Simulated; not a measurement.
# The complex V_Ga-H in Ga2O3 (R-3c) at charge −2, part 2 of 2

Aim: the structure, spin and electronic states of V_Ga-H in Ga2O3 (R-3c) with charge −2. The model is a cell of 80 host atoms with 1 Ga taken out and 1 H put in.

Plane-wave PAW DFT, PBEsol; relaxation and single points of a defect supercell at fixed charge in a uniform background.

So far. Step 2 (Geometry, PBEsol): Neighbours of the added atoms: H80: O35 0.99, O57 2.21, O66 2.35 Å.

### Step 3. Single point

Level of this step: plane-wave PAW DFT, PBEsol; single point of a charged defect supercell on the structure relaxed with PBEsol; PAW set soft_1.

The relaxed structure is kept and the sampling changed to a 2×2×2 shifted mesh. This run also reports how far each state near the gap is spread.

The sampling is now a 2×2×2 shifted mesh.

qm2.point/input.yaml reads:

```yaml
crystal:
  checkpoint: "../qm2.relax.run"
  host: checkpoint
total_charge: -2
basis:
  ecutwfc: 420
  xc_grid: 2
hamiltonian:
  xc: pbesol
  pseudopotentials: { kind: paw, paw: { folder: soft_1 }, xc_functional: pbe }
kpoints:
  mp_grid: { grid: [2, 2, 2], shift: [0.5, 0.5, 0.5] }
scf:
  occupations: { method: fermi_dirac, width: 0.01 }
  max_iter: 80
output:
  forces: true
  eigenvalues: true
  charged_corrections:
    epsilon: [4.48, 4.48, 4.34]
    static_epsilon: [13.08, 13.08, 18.82]
    defect_position: [0.572138, 0.572138, 0.572138]
  eigenstates: { localisation: true }
  populations: true
  band_densities: [{ bands: [v1, v1] }, { bands: [c1, c1] }]
  write_density: true
  write_potential: true
  volumetric_format: npy
checkpoint:
  read: "../qm2.relax.run"
  write: "../qm2.point.run"
  compress: false
  write_wavefunctions: false
  write_every: 100000
```

On the command line:

```bash
> dft run input.yaml --threads 4 --pin off --max-ram 15073MiB --backend cpu --events-out ev --progress --plain --runs-dir out
```

Numbers of over 12 decimals in the logs are rounded to 6 here.

The log of the run:

```text
[...]
crystal.checkpoint: the structure is that of <dir>, a `relax` run, at its step 6: its result, under pbesol at a charge of -2 e; 80 atoms read, 0 with a starting moment; crystal.structure_sha256 for this input is
[...]
Crystal: 80 atoms, lattice volume = 776.784 Å³
Basis set: ecut = 420 eV, 15215 PW (Γ), exchange–correlation on 144×144×144 points (8 copies of the dense FFT grid, shifted against one another)
Bands: 427, of which v1, the nominal top of the filled ones, is band 347 counted from 1 (346 counted from 0)
Symmetry: 1 space group operations
[...]
k-points: 4 of 8 (time reversal used)
[...]
Stability of the state it starts from, as read at its close in the unpolarized treatment: not read negative (Ritz values of 1 − χ₀K, real part plus size of imaginary part, from 1.0 to 1.4, by its mixing steps under no symmetry)
[...]
iter 1 solved again at ethr=7.94e-7 eV; its pass at ethr=3.10e-3 eV (dr2=5.51e-3 eV) is discarded
[...]
SCF iter   7: F=-142982.576788 eV  HF=-142982.576788 eV  |F-HF|=3.56e-8  |Δ(HF+E_count)|=   5.00e-8  Δρ=2.71e-6  dr2=4.37e-8  ethr=1.44e-11  ⟨swp⟩=9.2  Hψ=10653  notcnv=0
SCF 1 converged in 7 iterations: F = -142982.576788 eV  dr2 = 4.37e-8
[...]
SCF converged after 7 iterations
Free energy (F): -142982.576788 eV
[...]
Internal energy: -142982.576788 eV  (E = F + TS)
E sigma→0 (E₀):  -142982.576788 eV
Fermi energy:    10.445622 eV
[...]
--- Forces (eV/Å), atoms counted from 1 ---
  atom   1  Ga     0.00054174    -0.00048669    -0.00627154
  atom   2  Ga    -0.00066075    -0.00100536     0.00183889
  [... 8 atoms left out ...]
  atom  11  Ga    -0.00463135     0.00323276    -0.00438118
  [... 23 atoms left out ...]
  atom  35  O     -0.04596840     0.02244104    -0.00541946
  [... 3 atoms left out ...]
  atom  39  O      0.02055494     0.01255361    -0.01594187
  [... 1 atom left out ...]
  atom  41  Ga    -0.00319599    -0.00197802    -0.00286880
  [... 15 atoms left out ...]
  atom  57  O     -0.02229981     0.00177502     0.02054296
  [... 2 atoms left out ...]
  atom  60  O     -0.02215813     0.00534676    -0.01536343
  [... 5 atoms left out ...]
  atom  66  O      0.01909449    -0.02398885     0.01769552
  [... 1 atom left out ...]
  atom  68  O      0.00885814    -0.02589173    -0.00812691
  [... 4 atoms left out ...]
  atom  73  Ga    -0.00138752     0.00508953     0.00057068
  [... 6 atoms left out ...]
  atom  80  H      0.05499090    -0.00670336    -0.00025403
  max |Σ_I F_I| component: 1.05e-5 eV/Å
[...]
F Makov-Payne    = n/a  (the rows are of the electrons' constant alone; dft place-levels tells what screens the charge)
[...]
--- Band table (eV) ---
[...]
[... further k-points left out ...]
--- Löwdin populations: 80 sites ---
  site symbol       q [e]
     0     Ga     11.9991
     1     Ga     12.0000
  [... 8 atoms left out ...]
    10     Ga     11.9954
  [... 23 atoms left out ...]
    34      O      6.5975
  [... 3 atoms left out ...]
    38      O      6.6824
  [... 1 atom left out ...]
    40     Ga     11.9927
  [... 15 atoms left out ...]
    56      O      6.6887
  [... 2 atoms left out ...]
    59      O      6.6760
  [... 5 atoms left out ...]
    65      O      6.6902
  [... 1 atom left out ...]
    67      O      6.6797
  [... 4 atoms left out ...]
    72     Ga     11.9956
  [... 6 atoms left out ...]
    79      H      0.5897
  spilling = 0.002628 (of n_electrons = 694.000000)
--- Band densities, each state counted as filled ---
  window                                       electrons  max residual (eV)  cut levels
  bands: [v1, v1]                               2.000000             2.6e-9           0
  bands: [c1, c1]                               2.000000             7.8e-5           0
```

Run time: 2.4 min. Hardware: 4 threads of Arm Neoverse V1, shared host; peak memory 5.7 GiB.

In the SCF lines HF is the Harris–Foulkes energy and dr2 the Hartree energy of the density residual, in eV; the loop may stop once dr2 is under the threshold and the program's other checks hold. Hψ counts applications of the Hamiltonian.

Under PBEsol at a 2×2×2 shifted mesh the largest force component on this structure is 0.05 eV/Å.

States next to the filling edge at the first k-point, on the run's own zero (eigenstates.tsv). The participation number counts the atoms that a state is spread over, of 80; bands count from 0.

| spin | band | energy (eV) | occupation | participation | largest share on | share |
| --- | --- | --- | --- | --- | --- | --- |
| both | 341 | 8.556 | 2.00 | 29.0 | O57 | 0.08 |
| both | 342 | 8.632 | 2.00 | 12.9 | O57 | 0.21 |
| both | 343 | 8.790 | 2.00 | 10.0 | O68 | 0.23 |
| both | 344 | 8.826 | 2.00 | 7.9 | O39 | 0.27 |
| both | 345 | 8.883 | 2.00 | 4.5 | O60 | 0.45 |
| both | 346 | 9.006 | 2.00 | 7.4 | O66 | 0.27 |
| both | 347 | 11.878 | 0.00 | 78.8 | Ga3 | 0.02 |
| both | 348 | 13.680 | 0.00 | 78.5 | Ga2 | 0.02 |
| both | 349 | 14.735 | 0.00 | 52.6 | Ga24 | 0.05 |
| both | 350 | 14.762 | 0.00 | 56.6 | Ga14 | 0.05 |
| both | 351 | 14.769 | 0.00 | 53.9 | Ga3 | 0.05 |

Under PBEsol at the first k-point of a 2×2×2 shifted mesh, the highest filled state is spread over 7 of 80 atoms, and the lowest empty one, 2.87 eV above it, is spread over 79 of 80 atoms.

Valence electrons by atom (Löwdin), nearest atoms first, with the excess over far atoms of the same element, which can also hold differences between inequivalent host sites (the log counts sites from 0):

```
atom  distance from the centre (Å)  electrons  excess
 H80                          1.05      0.590       -
 O35                          1.92      6.597  -0.060
 O57                          2.02      6.689   0.032
 O66                          2.03      6.690   0.033
 O39                          2.20      6.682   0.025
 O68                          2.21      6.680   0.023
 O60                          2.22      6.676   0.019
Ga73                          2.63     11.996  -0.003
```

Smooth density of the highest filled band in the ab plane at fractional z = 0.572, through the centre, with atoms of Ga and O and H within 0.45 Å of it.

Values in units of 1e-2 Å⁻³, 13 rows by 16 columns, each cell a mean:
```
0.0 0.0 0.0 0.0 0.1 0.1 0.0 0.0 0.0 0.0 0.0 0.0 0.0 0.1 0.0 0.0
0.0 0.0 0.0 0.0 0.0 0.0 0.0 0.0 0.2 0.1 0.0 0.0 0.0 0.0 0.0 0.0
0.0 0.0 0.0 0.0 0.0 0.0 0.0 0.0 0.1 0.4 0.2 0.0 0.0 0.1 0.0 0.0
0.0 0.0 0.0 0.0 0.0 0.2 0.1 0.0 0.1 0.3 0.2 0.0 0.0 0.2 0.3 0.0
0.0 0.0 0.0 0.0 0.0 0.0 0.1 0.0 0.0 0.1 0.2 0.1 0.0 0.1 0.1 0.0
0.0 0.0 0.0 0.0 0.2 0.0 0.0 0.1 0.0 0.0 0.1 0.4 0.3 0.6 0.1 0.0
0.0 0.0 0.0 0.0 0.4 0.4 0.0 0.1 0.3 0.1 0.1 0.8 2.0 1.9 1.1 0.1
0.0 0.0 0.0 0.0 0.0 0.0 0.0 0.0 0.2 0.3 0.1 0.1 0.6 0.4 0.6 0.2
0.0 0.0 0.0 0.0 0.0 0.0 0.0 0.0 0.0 0.1 0.1 0.0 0.0 0.0 0.0 0.0
0.0 0.0 0.0 0.0 0.0 0.1 0.0 0.0 0.0 0.1 0.0 0.0 0.0 0.1 0.1 0.0
0.0 0.0 0.0 0.0 0.0 0.1 0.1 0.0 0.0 0.0 0.0 0.0 0.0 0.1 0.1 0.0
0.0 0.0 0.0 0.0 0.0 0.0 0.0 0.0 0.0 0.1 0.0 0.0 0.0 0.0 0.0 0.0
0.0 0.0 0.0 0.1 0.2 0.0 0.0 0.0 0.0 0.1 0.0 0.0 0.1 0.1 0.0 0.0
```
Columns run along a (10.7 Å), rows up along b (10.7 Å). Atoms in or near the plane, at fractional coordinates: Ga at (0.07, 0.07), O at (0.38, 0.22), O at (0.27, 0.47), Ga at (0.07, 0.57), O at (0.37, 0.72), O at (0.28, 0.97), Ga at (0.57, 0.07), O at (0.88, 0.22), O at (0.88, 0.73), O at (0.78, 0.97), H at (0.47, 0.62).

Smooth density of the lowest empty band in the ab plane at fractional z = 0.572, through the centre, with atoms of Ga and O and H within 0.45 Å of it.

Ten even steps from '0' (-1.96 × 1e-2 Å⁻³) to '9' (1.69 × 1e-2 Å⁻³), each cell a mean:
```
556666557975555556666556875555
555566555565555555556555555555
555555555555555555555555555555
555555555556665555555555555665
555566555555565555555555555555
555556655665555555556655665555
555556665697555555556665688655
665555665577655555555666568755
666655555555555555555556555556
621665555555556555555555555556
640476566555555555555555555556
666676569855555555555556765555
556666557965555555555555775555
555566555555555555555555555555
555555555555555555555555555555
555555555556665555555555555555
555566655555565555556655555555
555556665665555555556665665555
555556665698655555556665699655
665555666578656665555666579755
766655566555556666655566556656
630565555555556632565555555556
750376566555556650366556555556
666676569965555666666568865555
```
Columns run along a (10.7 Å), rows up along b (10.7 Å). Atoms in or near the plane, at fractional coordinates: Ga at (0.07, 0.07), O at (0.38, 0.22), O at (0.27, 0.47), Ga at (0.07, 0.57), O at (0.37, 0.72), O at (0.28, 0.97), Ga at (0.57, 0.07), O at (0.88, 0.22), O at (0.88, 0.73), O at (0.78, 0.97), H at (0.47, 0.62).

Electrostatic potential energy in the ab plane at fractional z = 0.572, through the centre, with atoms of Ga and O and H within 0.45 Å of it. With pseudopotentials it is smooth inside the atoms' cores, unlike the true potential.

Ten even steps from '_' (-21 eV) to '@' (22 eV), each cell a mean:
```
####**++++++****::__..**%%%%%%####**++++++****::__..**%%%%%%
%%%%##############====**####%%%%%%##############++==**####%%
%%%%%%################**######%%%%%%%%##############**######
%%%%%%##########%%######**####%%%%%%######%%%%%%############
##########**################################################
######****++++****----++######%%####**++++++**##==--++######
########**++==++++::____==##%%%%%%####++====++**--____==####
++++**####**++++++++..__..**##%%%%%%####++====++**::__..++++
##%%**++**####****##**==--::==##%%%%%%%%##**++**####**++**==
%%@@@@%%++**############**--..++##%%%%%%%%##########%%####++
++@@@@@@##++**++==**%%%%####****##%%%%%%%%%%##++**##%%%%##**
**++##%%**++**--__..**%%%%%%%%##%%%%%%%%%%%%**::..++##%%%%##
####++++++++##**::__::##%%%%%%%%%%%%%%%%%%%%##==__..**%%%%%%
%%%%##############++==**##%%%%%%%%%%%%%%%%%%%%##++==**##%%%%
%%%%%%################**####%%%%%%%%%%%%%%%%%%####****####%%
%%%%%%##########%%############%%%%%%########%%%%############
########******########################******################
######****++++****==--**############****++++****----++######
########**++====++::____==############**++====++::____==####
++++**####**++==++++..__..**++++++**####**++++++++..__..++++
##%%**++**##********##++++**==**%%**++**####****####++++**==
##@@@@%%++**################++##@@@@%%++**##########%%####++
++%%@@@@##++**++==**%%%%%%##**++@@@@@@##++**++==**%%%%%%##**
**++##%%##==**--__..++%%%%%%##**++##%%##==**--____++%%%%%%##
```
Columns run along a (10.7 Å; values clipped at the 3rd and 97th percentile), rows up along b (10.7 Å). Atoms in or near the plane, at fractional coordinates: Ga at (0.07, 0.07), O at (0.38, 0.22), O at (0.27, 0.47), Ga at (0.07, 0.57), O at (0.37, 0.72), O at (0.28, 0.97), Ga at (0.57, 0.07), O at (0.88, 0.22), O at (0.88, 0.73), O at (0.78, 0.97), H at (0.47, 0.62).

From the caveats of place-levels on the PBEsol run of this state at a 2×2×2 shifted mesh, each cut to its opening words:

- charge −2: it parts from the run at its places by a charge that spreads by about 2.7 Å along one vector (1.4 Å or more is wide), by its potential at epsilon [4.48, 4.48, [...]
- charge −2: its displacements don't fall off away from the defect: farther atoms stand 0.024 Å off the host's places

### Step 4. Results

* charge: −2
* total moment: none, the run has no spin polarisation
* energy gained in the first finished relaxation of this state as set up: 3.45 eV, from the start as set up
* largest displacement from the places given at the start: 0.37 Å
* atoms nearest to the centre: H 1.05, O 1.92, O 2.02, O 2.03, O 2.20, O 2.21, O 2.22 Å
* highest filled state at the first k-point: spread over 7 of 80 atoms
* lowest empty state at the first k-point: 2.87 eV above it, spread over 79 of 80 atoms

At charge −2 the cell relaxes by 3.45 eV from its start (a figure that depends in part on that start) in its first finished relaxation; after the last one (PBEsol) atoms stand up to 0.37 Å from the places given at the start; at the first k-point the highest filled state is spread over 7 of 80 atoms and the lowest empty one lies 2.87 eV above it. place-levels (PBEsol) holds charge −2 at 0 μB (lowest) and 2 μB (3.65 eV over the lowest), and puts (−1/−2) at 0.72 eV above the valence top, with a gap of 2.70 eV. The energy fell by 3.446 eV from the randomly displaced start; against the sites as typed, H80 ends farthest off, by 0.37 Å, once the mean shift is taken out. Against a neutral run at the same places, place-levels reads the difference in charge as wide (2.73 Å where it is widest against the cell, wide from 1.43 Å); the carrier so read can be that of either run. Keep in mind: PBEsol makes the gap too small and tends to spread out bound carriers.

[Logs are printed without paths, hosts, clocks, repeated set-up lines and the standing remarks that a program may print on its own settings, such as how far it seeks lower states.]

[Hosts, paths, dates, database ids (printed as entryN), source tags and the programs' standing remarks are cut or masked in the printed files.]

[A defect's name tells the site on which it was built; relaxed atoms can leave that site.]

[For some hosts the program warned that the k-mesh of the response run may be too coarse for force constants and the static dielectric constant; such warnings are not shown here.]
